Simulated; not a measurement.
## GaS (P6_3/mmc): spin-orbit coupling beyond the local functionals

Aim: the spin-orbit change of the gap of GaS (P6_3/mmc).

Program: an electronic-structure code. Level of theory: density functionals with and without spin-orbit coupling, plane waves, PAW. Results are calculated unless marked as measured.

**Experimental background.**

- Gap 3.05 eV: direct gap; 77 K; bulk crystal (earlier work) (quoted in “Vapor-liquid-solid growth of highly-mismatched semiconductor nanowires with high-fidelity van der Waals layer stacking”, 2022, arxiv:2211.03366).

- Gap 2.52 eV: optical gap from photocurrent edge; photoconductivity spectroscopy; bulk crystal (thick flake, 300-350 nm, on Au electrodes) (“Growth and Liquid-Phase Exfoliation of GaSe1−xSx Crystals”, 2022, pmc:9605154).

- Gap 2.58 eV: gap from photoconductivity onset (indirect); photoconductivity spectroscopy; 300 K; bulk crystal (layered crystal grown by chemical vapour transport with I2) (“Photoelectric Properties of GaS1−xSex (0 ≤ x ≤ 1) Layered Crystals”, 2024, pmc:11054839).

Most raw output is cut from this account.

### Step 1. The structure

The structure is hexagonal, space group P6_3/mmc (No. 194). The conventional cell has a = 3.585 Å, b = 3.585 Å, c = 15.500 Å, α = 90.00°, β = 90.00°, γ = 120.00°. Ga has 3 S at 2.34 Å and 1 Ga at 2.48 Å nearest. Nearest to S lie 3 Ga at 2.34 Å. Farther neighbours and most contacts between anions are not listed.

As a file:

```cif
data_structure
_symmetry_space_group_name_H-M 'P6_3/mmc'
_symmetry_Int_Tables_number 194
_cell_length_a 3.5850
_cell_length_b 3.5850
_cell_length_c 15.5000
_cell_angle_alpha 90.000
_cell_angle_beta 90.000
_cell_angle_gamma 120.000
_cell_volume 172.52
loop_
_atom_site_label
_atom_site_type_symbol
_atom_site_symmetry_multiplicity
_atom_site_Wyckoff_symbol
_atom_site_fract_x
_atom_site_fract_y
_atom_site_fract_z
_atom_site_occupancy
Ga1 Ga 4 f 0.33333 0.66667 0.17000 1
S1 S 4 f 0.33333 0.66667 0.60000 1
```

The cell and positions come from the Crystallography Open Database and are kept as given unless a step says otherwise. The default PAW set here is soft_2. Its files were made with PBE.

### Step 2. HSE06, 6×6×2 mesh

This step: DFT, HSE06, plane waves, PAW.

Input file input.yaml:

```yaml
crystal:
  lattice:
    - [3.585, 0.0, 0.0]
    - [-1.7925, 3.1047010726, 0.0]
    - [0.0, 0.0, 15.5]
  atoms:
    - { symbol: Ga, position: [0.3333333333, 0.6666666667, 0.17] }
    - { symbol: Ga, position: [0.6666666667, 0.3333333333, 0.67] }
    - { symbol: Ga, position: [0.3333333333, 0.6666666667, 0.33] }
    - { symbol: Ga, position: [0.6666666667, 0.3333333333, 0.83] }
    - { symbol: S, position: [0.3333333333, 0.6666666667, 0.6] }
    - { symbol: S, position: [0.6666666667, 0.3333333333, 0.1] }
    - { symbol: S, position: [0.3333333333, 0.6666666667, 0.9] }
    - { symbol: S, position: [0.6666666667, 0.3333333333, 0.4] }
kpoints:
  mp_grid: { grid: [6, 6, 2] }
  band_path:
    path:
      - [0.0, 0.0, 0.0]
      - [0.5, 0.0, 0.0]
      - [0.33333333, 0.33333333, 0.0]
      - [0.0, 0.0, 0.5]
      - [0.5, 0.0, 0.5]
      - [0.33333333, 0.33333333, 0.5]
    npoints: 1
hamiltonian:
  xc: hse06
scf:
  occupations: { method: fixed }
  n_extra_bands: 6
output:
  eigenvalues: true
```

Launch:

```sh
$ dft run input.yaml --threads 3 --pin off --max-ram 92160MiB --backend cuda --events-out ev --progress --plain --runs-dir out --devices 1 --max-vram 13GiB
```

The job ended after 36 s (1 × NVIDIA H100 80GB HBM3 (shared by 6 runs) with 3 threads of AMD EPYC 7R13 (Zen 3), shared host; peak memory 1.6 GiB; 54 s of CPU time).

This step gave:

- gap: 2.275 eV
- valence top at: Γ
- conduction bottom at: M
- least direct gap: 2.634 eV
- exact-exchange fraction: 0.25

The gap is indirect, with the least direct gap 0.36 eV higher.

### Step 3. HSE06+SOC, 6×6×2 mesh

The many-body steps leave out spin-orbit coupling, so its effect is taken from a two-component run, with twice the bands.

This step: DFT, HSE06 with spin-orbit coupling, plane waves, PAW.

Changes to input.yaml since step 2:

```diff
@@ -29,3 +29,6 @@
   occupations: { method: fixed }
-  n_extra_bands: 6
+  n_extra_bands: 12
+magnetization:
+  noncollinear: true
+  spin_orbit: true
 output:
```

The job ended after 2.7 min (1 × NVIDIA H100 80GB HBM3 (shared by 6 runs) with 3 threads; peak memory 3.6 GiB; 5.7 min of CPU time).

Numbers from this step:

| Item | Value |
| --- | --- |
| gap | 2.273 eV |
| valence top at | Γ |
| conduction bottom at | M |
| least direct gap | 2.632 eV |
| exact-exchange fraction | 0.25 |

The gap is that of HSE06.

### Step 4. Together

Times are wall times on 1 × NVIDIA H100 80GB HBM3 (shared by 6 runs) with 3 threads of AMD EPYC 7R13 (Zen 3), shared host, good to a factor of about two.

```tsv
level	gap (eV)	with coupling (eV)	change (eV)	time	with coupling
HSE06	2.28	2.27	−0.002	36 s	2.7 min
```

### Step 5. Summary of results

| Item | Value |
| --- | --- |
| HSE06 | 2.28 eV |
| HSE06+SOC | 2.27 eV |

In words: Spin-orbit coupling changes the gap by −0.002 eV and the least direct gap by −0.002 eV. Against experiment, by HSE06+SOC: the direct gap of 2.63 eV lies −0.42 eV from the measured 3.05 eV (direct, 77 K, quoted 2022); the gap of 2.27 eV lies −0.25 eV from the measured 2.52 eV (optical, 2022); the gap of 2.27 eV lies −0.31 eV from the measured 2.58 eV (transport, 300 K, 2024). An exciton line or allowed optical edge lies below the quasiparticle gap by the binding energy; a forbidden edge can push the onset above it. The lattice is static and excitons are left out.

[Paths, hosts, dates, memory and timing lines, banners, echoed tables and standing remarks are left out of the program output.]

[Logs are printed without paths, hosts, clocks, repeated set-up lines and the standing remarks that a program may print on its own settings, such as how far it seeks lower states.]

[Runs of the session that timed out or met a known fault of the program may be left out.]

[Cells called generated may have been cut or substituted from an entry of the Crystallography Open Database or the Materials Project.]

[Hosts, paths, dates, database ids (printed as entryN), source tags and the programs' standing remarks are cut or masked in the printed files.]
